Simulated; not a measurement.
# Phonon-limited resistivity of MoP (P-6m2), part 2 of 4

Question: is the lattice of MoP (P-6m2) stable, and if so, what are its coupling constant and resistivity?

DFT PBE, scalar-relativistic, plane waves, PAW.

So far. Step 2 (Relaxation): The largest force is now zero by symmetry and the largest stress component 0.0061 GPa. Step 3 (Relaxing tightly for phonons): The largest force is now zero by symmetry and the largest stress component 0.0068 GPa, small enough for phonons. The relaxed cell has a = 3.241, c = 3.194 Å (conventional setting).

## (4) Phonons by linear response: q 2×2×2, k 6×6×6

Couplings are defined for a stable lattice alone, so phonons come first.

input.yaml reads:

```yaml
crystal:
  lattice:
    - [3.2411872066, 0.0, 0.0]
    - [-1.6205936033, 2.8069504594, 0.0]
    - [0.0, 0.0, 3.1941829959]
  atoms:
    - { symbol: Mo, position: [0.0, 0.0, 0.0] }
    - { symbol: P, position: [0.3333333333, 0.6666666667, 0.5] }
kpoints:
  mp_grid: { grid: [6, 6, 6] }
hamiltonian:
  xc: pbe
scf:
  occupations: { method: methfessel_paxton, width: 0.2 }
output:
  eigenvalues: true
phonons:
  method: dfpt
  qmesh: [2, 2, 2]
  temperatures: { t_max: 1000, t_step: 50 }
  qpath:
    path:
      - [[0.0, 0.0, 0.0], [0.5, 0.0, 0.0], [0.33333333, 0.33333333, 0.0], [0.0, 0.0, 0.0], [0.0, 0.0, 0.5], [0.5, 0.0, 0.5], [0.33333333, 0.33333333, 0.5], [0.0, 0.0, 0.5]]
      - [[0.5, 0.0, 0.5], [0.5, 0.0, 0.0]]
      - [[0.33333333, 0.33333333, 0.5], [0.33333333, 0.33333333, 0.0]]
    npoints: 10
```

Started as:

```bash
dft run input.yaml --threads 4 --pin off --max-ram 10240MiB --backend cpu --events-out ev --progress --plain --runs-dir out
```

Numbers of over 12 decimals in the logs are rounded to 6 here.

Output:

```text
[...]
Crystal: 2 atoms, lattice volume = 29.060 Å³
Basis set: ecut = 420 eV, 575 PW (Γ), exchange–correlation on 48×48×48 points (8 copies of the dense FFT grid, shifted against one another)
Bands: 14, of which v1, the nominal top of the filled ones, is band 10 counted from 1 (9 counted from 0)
Symmetry: 12 space group operations
k-points: 28 of 216 (time reversal used)
[...]
SCF iter   1: F=—  HF=-5713.053152 eV  |F-HF|=—  |Δ(HF+E_count)|=         —  Δρ=6.61e-3  dr2=4.70e-3  ethr=1.77e-3  ⟨swp⟩=5.0  Hψ=2237  notcnv=0
[...]
SCF iter   7: F=-5713.055261 eV  HF=-5713.055261 eV  |F-HF|=9.09e-13  |Δ(HF+E_count)|=  7.64e-11  S|Δr|=    0.00e0  Δρ=8.10e-8  dr2=7.96e-13  ethr=1.00e-12  ⟨swp⟩=6.4  Hψ=1731  notcnv=0
SCF 1 converged in 7 iterations: F = -5713.055261 eV  dr2 = 7.96e-13
[...]
phonons: the bands overlap, so this run is a metal and interpolates without the dipole-dipole term. If the crystal is really an insulator or semiconductor, its LO-TO splitting is missing
NSCF: frozen V_eff on 28 k-points
[...]
DFPT response loops at q = (0, 0, 0) (fractional): preconditioner auto → Kerker (q_TF=auto, 2.542 Å⁻¹) (partly filled bands, converged f_vac=0.000); β = 1.00, the filter's whole step (`scf.mixing.beta` (0.50) is not read by the response loops under this deck's `scf.mixing.preconditioner`; to damp them name `kerker` or `kerker_dos`, under which they read `scf.mixing.beta`, and type it under 1.00, their step now; both keys bind the ground state too); Broyden in place of MSR1
[...]
SCF converged after 7 iterations
Stability not checked: this state was not tested for a lower state beside it, because cold or Methfessel-Paxton smearing, or corrected tetrahedra, fill the levels in a way that the test cannot read (fill_not_monotonic; see scf.lower_state_search)
Free energy (F): -5713.055261 eV
[...]
Internal energy: -5713.058072 eV  (E = F + TS)
E sigma→0 (E₀):  -5713.055964 eV
Entropy (-TS):   0.002811 eV (1.405 meV/atom)
Fermi energy:    17.073356 eV
Step filling:    the computed levels leave a gap of 0.0181 eV = 0.1 smearing widths at the electron count; against every level under it full and every level over it empty, smearing changes F+E_penalty+E_count by -0.173 meV and its σ→0 estimate by -0.876 meV
[...]
--- Band table (eV; the first three rows and the last of 28) ---
  k-point 0: bands = [... 6 lower, 13.7237, 13.7237, 16.3425, 17.2808, 17.2808, 21.0802, 21.0802, 22.4826]
  k-point 1: bands = [... 6 lower, 13.9238, 13.9238, 16.3337, 16.3954, 16.3954, 21.5155, 21.5155, 22.8489]
  k-point 2: bands = [... 6 lower, 14.2904, 14.2904, 15.4329, 15.4329, 17.4006, 20.6264, 20.6264, 23.7495]
  k-point 27: bands = [... 6 lower, 11.3477, 13.7917, 15.7329, 18.5358, 20.2138, 21.1406, 21.2541, 21.8952]
--- Phonons (Γ-DFPT): 4 representative perturbations + reference (Σ response iterations 12) ---
  ASR residual: 6.411e-5 → 0.000e0 eV/Å²; symmetrization residual: 6.219e-6 eV/Å²
  ASR residual per site (eV/Å²): 6.41e-5 6.82e-6
  Γ frequencies (cm⁻¹): 0.00 0.00 0.00 399.36 399.84 399.84
--- Phonons (arbitrary-q DFPT): 4 irreducible q on the 2×2×2 mesh ---
  q = [0.0000, 0.0000, 0.0000] (star 1, of the zone-centre solve; hermiticity 9.03e-7, symmetrization 9.36e-14): -0.00 -0.00 0.00 399.36 399.84 399.84
  q = [0.0000, 0.0000, -0.5000] (star 1, 4 solved perturbations in 160 linear systems a pass and spin channel, the states on 52 of 216 k-point pairs; hermiticity 2.71e-13, symmetrization 1.37e-13): 193.19 193.19 268.53 294.81 294.81 415.60
  q = [0.0000, -0.5000, 0.0000] (star 3, 6 solved perturbations on 52 of 216 k-point pairs; hermiticity 5.73e-7, symmetrization 5.28e-15): 121.06 194.64 220.78 347.13 376.35 430.23
[...]
sum rule: each row above includes the acoustic sum rule's correction from the zone centre's row sums; it moved no ω² by more than (0.43 cm⁻¹)²
  mesh force constants: q→R imaginary residual 2.43e-17; ASR residual 6.411e-5 → 0.000e0 eV/Å²; symmetrization residual 1.776e-14 eV/Å²
  interpolated dispersion: 93 rows × 6 modes
  density of states and harmonic sums: on the 22×22×20 q-mesh, interpolated from the force constants of a 2×2×2 supercell (no non-analytic term)
  largest difference from the sums on the solved wave vectors: F 6.42e-2 eV, S 9.65e-5 and C_V 3.23e-5 eV/K
  zero-point energy: 0.104116 eV/cell   skipped modes (ω ≤ 0): 3   left out of the sums: 5.17e-5 of the cell's modes: C_V's classical limit lies that fraction below 3 k_B per atom; for a crystal, a wire or a layer, F and S can be off by more, and a phonons.interpolated_qmesh denser along its periods is the remedy for the sampling
```

The job ended after 8.7 s (4 threads of Arm Neoverse V2, shared host; peak memory 0.41 GiB).

Numbers from this step:

- zero point energy: 0.1041 eV/cell
- share of imaginary modes in the plain interpolation between solved wavevectors: 0
- highest frequency, solved or plainly interpolated: 430.2 cm⁻¹
- Debye temperature (second moment): 555 K

Solved on the 2×2×2 mesh alone; all other wavevectors are interpolated. The phonon branches at the labelled points (cm⁻¹):

| point | branch 1 | branch 2 | branch 3 | branch 4 | branch 5 | branch 6 |
| --- | --- | --- | --- | --- | --- | --- |
| Γ | 0 | 0 | 0 | 399 | 400 | 400 |
| halfway | 84 | 130 | 159 | 377 | 389 | 414 |
| M | 121 | 195 | 221 | 347 | 376 | 430 |
| halfway | 149 | 200 | 221 | 344 | 381 | 422 |
| K | 173 | 206 | 223 | 340 | 387 | 412 |
| halfway | 106 | 146 | 173 | 371 | 388 | 415 |
| Γ | 0 | 0 | 0 | 399 | 400 | 400 |
| halfway | 111 | 111 | 186 | 360 | 360 | 409 |
| A | 193 | 193 | 268 | 295 | 295 | 416 |
| halfway | 186 | 201 | 242 | 319 | 352 | 408 |
| L | 173 | 209 | 236 | 341 | 387 | 403 |
| halfway | 166 | 215 | 233 | 348 | 388 | 402 |
| H | 160 | 219 | 232 | 356 | 388 | 402 |
| halfway | 181 | 205 | 239 | 326 | 360 | 407 |
| A | 193 | 193 | 268 | 295 | 295 | 416 |
| jump to L | 173 | 209 | 236 | 341 | 387 | 403 |
| halfway | 166 | 187 | 230 | 362 | 377 | 407 |
| M | 121 | 195 | 221 | 347 | 376 | 430 |
| jump to H | 160 | 219 | 232 | 356 | 388 | 402 |
| halfway | 188 | 192 | 224 | 376 | 385 | 387 |
| K | 173 | 206 | 223 | 340 | 387 | 412 |

The phonon branches as a text plot (rows in cm⁻¹):

```
    421 |   ************        ****               **   ***
    403 |***            ********    ***************  ***   *  ***
    385 |  ****************  *         *********     ***   ******
    367 |    *         *      *       *         *       *** * *
    350 |     ***** ***        *     *   ******* *   *** ***   **
    332 |          *                * ***       * *
    314 |                       *  ***           ***
    296 |                        ***               **
    278 |
    260 |                       ****               **
    242 |                           *******    ****  ***
    224 |      *******                     ****         ******* *
    206 |    **  ******        *    *******    ****  *      *****
    188 |     ***     *          *****          ***** *****   *
    170 |    *     **  *        *     ******  **     ***   *** **
    152 |   *     *  ****     *             **          *
    134 |  **    *             *                         *
    117 |     ***       **   *                            *
     99 |  * *         * *
     81 |   *           * *   *
     63 | **             **  *
     45 | *               * *
     27 |*                  *
      9 |                  *
         Γ     M   K       Γ     A      L   H      A|L   M|H    K
```

Lowest modes at the softest wavevector of the mesh. Modes at q = (0.000, 0.500, 0.000), with each element's share of the kinetic energy:

| mode | frequency (cm⁻¹) | Mo % | P % |
| --- | --- | --- | --- |
| 1 | 121.1 | 74 | 26 |
| 2 | 194.6 | 95 | 5 |
| 3 | 220.8 | 100 | 0 |
| 4 | 347.1 | 5 | 95 |
| 5 | 376.4 | 26 | 74 |
| 6 | 430.2 | 0 | 100 |

Displacements in mode 1 (121.1 cm⁻¹), the largest set to 1, in the home cell:
```
Mo1  0.96  0.00  0.00
P2  -1.00  0.00  0.00
```

Displacements in mode 6 (430.2 cm⁻¹), the largest set to 1, in the home cell:
```
Mo1  0.00  0.04  0.00
P2   0.00 -1.00  0.00
```

Among the solved wavevectors the lowest mode, translations apart, is 121 cm⁻¹, so these are real on this k mesh.

## (5) Coupling and resistivity: q 2×2×2, k 6×6×6, scattering 12×12×8

A first run on coarse meshes.

input.yaml: that of step 4 with these lines changed.

```diff
@@ -26 +26,6 @@
     npoints: 10
+  electrical_resistivity:
+    mesh: [12, 12, 8]
+    temperatures: [20.0, 50.0, 80.0, 100.0, 150.0, 200.0, 273.0, 300.0, 400.0, 500.0, 600.0, 800.0]
+  superconductivity: { mesh: [12, 12, 8], eliashberg_equations: false }
+  electron_occupations: "off"
```

Output:

```text
[...]
Crystal: 2 atoms, lattice volume = 29.060 Å³
Basis set: ecut = 420 eV, 575 PW (Γ), exchange–correlation on 48×48×48 points (8 copies of the dense FFT grid, shifted against one another)
Bands: 14, of which v1, the nominal top of the filled ones, is band 10 counted from 1 (9 counted from 0)
Symmetry: 12 space group operations
k-points: 28 of 216 (time reversal used)
[...]
SCF iter   1: F=—  HF=-5713.053152 eV  |F-HF|=—  |Δ(HF+E_count)|=         —  Δρ=6.61e-3  dr2=4.70e-3  ethr=1.77e-3  ⟨swp⟩=5.0  Hψ=2237  notcnv=0
[...]
SCF iter   7: F=-5713.055261 eV  HF=-5713.055261 eV  |F-HF|=9.09e-13  |Δ(HF+E_count)|=  7.64e-11  S|Δr|=    0.00e0  Δρ=8.10e-8  dr2=7.96e-13  ethr=1.00e-12  ⟨swp⟩=6.4  Hψ=1731  notcnv=0
SCF 1 converged in 7 iterations: F = -5713.055261 eV  dr2 = 7.96e-13
[...]
SCF iter   1: F=—  HF=-5713.053152 eV  |F-HF|=—  |Δ(HF+E_count)|=         —  Δρ=6.61e-3  dr2=4.70e-3  ethr=1.77e-3  ⟨swp⟩=5.0  Hψ=2237  notcnv=0
[...]
SCF iter   7: F=-5713.055261 eV  HF=-5713.055261 eV  |F-HF|=9.09e-13  |Δ(HF+E_count)|=  8.19e-11  S|Δr|=    0.00e0  Δρ=8.10e-8  dr2=8.00e-13  ethr=1.00e-12  ⟨swp⟩=3.0  Hψ=1014  notcnv=0
SCF 2 converged in 7 iterations: F = -5713.055261 eV  dr2 = 8.00e-13
[...]
SCF converged after 7 iterations
[...]
Free energy (F): -5713.055261 eV
[...]
Internal energy: -5713.058072 eV  (E = F + TS)
E sigma→0 (E₀):  -5713.055964 eV
Entropy (-TS):   0.002811 eV (1.405 meV/atom)
Fermi energy:    17.073356 eV
[...]
--- Band table (eV; the first three rows and the last of 28) ---
  k-point 0: bands = [... 6 lower, 13.7237, 13.7237, 16.3425, 17.2808, 17.2808, 21.0802, 21.0802, 22.4826]
  k-point 1: bands = [... 6 lower, 13.9238, 13.9238, 16.3337, 16.3954, 16.3954, 21.5155, 21.5155, 22.8489]
  k-point 2: bands = [... 6 lower, 14.2904, 14.2904, 15.4329, 15.4329, 17.4006, 20.6264, 20.6264, 23.7495]
  k-point 27: bands = [... 6 lower, 11.3477, 13.7917, 15.7329, 18.5358, 20.2138, 21.1406, 21.2541, 21.8952]
[...]
ASR residual: 5.757e-5 → 0.000e0 eV/Å²; symmetrization residual: 1.533e-7 eV/Å²
  ASR residual per site (eV/Å²): 5.76e-5 7.26e-6
  Γ frequencies (cm⁻¹): 0.00 0.00 0.00 399.36 399.84 399.84
--- Phonons (arbitrary-q DFPT): 4 irreducible q on the 2×2×2 mesh ---
[...]
interpolated dispersion: 93 rows × 6 modes
[...]
--- Electrical resistivity: potentials and phonons of a 2×2×2 supercell ---
  scattering by harmonic phonons alone, with no dipole-dipole term; scattering by other electrons, impurities, surfaces and spin disorder is left out, and so is spin–orbit coupling
  the resistivity is that of a variational response, whose dependence on the energy is improved iteratively
  at the Fermi level of each mesh (of a tensor a third of its trace):
           mesh   spin    states/(eV spin)  plasma energy (eV)         λ      λ_tr    ħω_log (meV)
        12×12×8                     0.3817              5.1498    0.2629    0.3118          26.684
          6×6×4                     0.3881              4.5090    0.2135    0.2748          27.239
  resistivity on the deck's mesh, µΩ·cm:
     T (K)       trace/3  mesh converged            xx            yy            zz    lowest order   relaxation time
     20.00     1.0572e-3              no     1.0624e-3     1.0624e-3     1.0467e-3       2.3407e-3         2.9846e-3
     50.00     1.7784e-1              no     1.8505e-1     1.8505e-1     1.6341e-1       3.0577e-1         1.9849e-1
     80.00     9.6939e-1              no      1.0252e0      1.0252e0     8.5786e-1        1.3311e0         9.7945e-1
    100.00      1.7865e0              no      1.8915e0      1.8915e0      1.5766e0        2.2425e0          1.7559e0
    150.00      4.2844e0              no      4.5110e0      4.5110e0      3.8312e0        4.8250e0          4.1080e0
    200.00      6.9662e0              no      7.2928e0      7.2928e0      6.3130e0        7.5227e0          6.6391e0
    273.00      1.0833e1              no      1.1289e1      1.1289e1      9.9210e0        1.1425e1          1.0300e1
    300.00      1.2232e1              no      1.2735e1      1.2735e1      1.1228e1        1.2846e1          1.1627e1
    400.00      1.7299e1              no      1.7969e1      1.7969e1      1.5959e1        1.8016e1          1.6436e1
    500.00      2.2235e1              no      2.3061e1      2.3061e1      2.0584e1        2.3076e1          2.1126e1
    600.00      2.7086e1              no      2.8055e1      2.8055e1      2.5147e1        2.8065e1          2.5737e1
    800.00      3.6649e1              no      3.7867e1      3.7867e1      3.4213e1        3.7915e1          3.4841e1
  mean free path at 20 K (of a tensor a third of its trace): 140425 nm by what each carries, 116141 by the Fermi surface alone
  Hall coefficient in a weak field at 20 K (a third of the trace): -2.606e-11 m³/C (how far it moves between the two finest meshes is not known); by each state's relaxation time: -1.494e-10 m³/C; by a constant relaxation time: -4.491e-11 m³/C
[...]
the resistivity times a path that all electrons share, by the Fermi surface of the deck's mesh alone (a third of the trace): 1.228e-15 Ω·m²
  not converged in the mesh (λ; λ_tr; the resistivity at 20 K by 3.82 %; the resistivity at 50 K by 110.97 %; the resistivity at 80 K by 125.59 %; the resistivity at 100 K by 131.65 %; the resistivity at 150 K by 138.38 %; the resistivity at 200 K by 141.06 %; the resistivity at 273 K by 143.69 %; the resistivity at 300 K by 144.38 %; the resistivity at 400 K by 146.40 %; the resistivity at 500 K by 147.11 %; the res [...]
  vibrations of 8 cells: unjudged by the run; compare a larger repeat
  the changes of the potential over all sites missed a rigid shift's by 0.00 % (the site terms' by 0.01 %)
  between the force constants' wavevectors the phonons are obtained by Fourier interpolation alone: phonons.electron_occupations is off
--- Superconductivity: potentials and phonons of a 2×2×2 supercell ---
  pairing by harmonic phonons, in the closed forms alone; spin fluctuations are left out, and so is spin–orbit coupling
           mesh         λ    ħω_log (meV)  μ* declared at (meV)
        12×12×8    0.2629          26.684               31.772
          6×6×4    0.2135          27.239               32.431
  λ by the species' shares of the modes' patterns: Mo 0.1717, P 0.0912
  transition temperature on the deck's mesh (K), isotropic and anisotropic, restricted to the Fermi surface (FSR) and over the full bandwidth (FBW), and the last with the density of states resolved in a narrower window:
        μ*   McMillan   Allen–Dynes      iso. FSR      iso. FBW    aniso. FSR    aniso. FBW  narrow window
      0.08      0.113         0.114             -             -             -             -              -
      0.10      0.033         0.033             -             -             -             -              -
      0.12      0.006         0.006             -             -             -             -              -
      0.13      0.002         0.002             -             -             -             -              -
      0.14      0.001         0.001             -             -             -             -              -
      0.16      0.000         0.000             -             -             -             -              -
      0.20      0.000         0.000             -             -             -             -              -
  not judged without the Eliashberg equations: between neighbouring meshes, the two finest first, λ moves by 18.80 %
  vibrations of 8 cells: unjudged by the run; compare a larger repeat
[...]
```

Run time: 23 s. Hardware: 4 threads; peak memory 0.5 GiB.

Numbers from this step:

| Quantity | Value |
| --- | --- |
| resistivity at 300 K | 12.23 μΩ cm, mean of the axes |
| coupling constant λ | 0.2629 |
| density of states at the Fermi level | 0.3817 states/eV a spin and cell |
| log mean phonon energy ħω_log | 26.68 meV |
| transport coupling constant λ_tr | 0.309, 0.309, 0.3176 (xx, yy, zz) |
| Drude plasma energy | 5.068, 5.068, 5.31 eV (xx, yy, zz) |
| resistivity times mean free path | 12.36, 12.36, 12.11 × 10⁻¹⁶ Ω m² (xx, yy, zz) |
| second-moment phonon energy ħω₂ | 31.77 meV |
| coupling λ by branch | 0.0812, 0.0667, 0.0383, 0.0242, 0.0214, 0.0311 (branches by rank of frequency) |

The Eliashberg function α²F has structure finer than the step of the table below, so its rows give means over 2 meV, whole bins alone (the curve runs from 0.208 to 53.1 meV). Peaks (meV: height): α²F 21.5: 0.400, 24.0: 0.212, 27.3: 0.227, 44.8: 0.217, 46.9: 0.273, 50.2: 0.518; α²F tr 21.5: 0.568, 24.0: 0.284, 27.3: 0.290, 44.8: 0.213, 46.9: 0.272, 50.2: 0.691.

Eliashberg function α²F against phonon energy; means over each step:

```
phonon energy (meV)      α²F   α²F tr
                  2   2.5e-5        0
                  4   3.4e-4   4.2e-5
                  6  0.00122   2.5e-4
                  8  0.00280   9.9e-4
                 10  0.00572  0.00291
                 12   0.0111  0.00729
                 14   0.0214   0.0175
                 16   0.0418   0.0404
                 18   0.0662   0.0734
                 20    0.152    0.202
                 22    0.234    0.324
                 24    0.181    0.246
                 26    0.145    0.201
                 28    0.104    0.133
                 30   0.0420   0.0509
                 32  0.00368  0.00338
                 34   4.3e-5   3.3e-5
                 36   4.5e-5   2.5e-5
                 38  0.00198  0.00124
                 40   0.0117  0.00823
                 42   0.0430   0.0447
                 44    0.144    0.148
                 46    0.188    0.189
                 48    0.129    0.111
                 50    0.284    0.351
                 52    0.106   0.0784
```

By its own test the run is not converged in the mesh. λ = 0.263 and 12.2 μΩ cm at 300 K. The run's own test puts 144 % between its two finest meshes on the component of the resistivity at 300 K that moves most, so it is not converged. By the run's own test λ moves by 19 % between its two finest scattering meshes.

(Part 2 of 4 ends here.)

[Logs are printed without paths, hosts, clocks, repeated set-up lines and the standing remarks that a program may print on its own settings, such as how far it seeks lower states.]

[Hosts, paths, dates, database ids (printed as entryN), source tags and the programs' standing remarks are cut or masked in the printed files.]
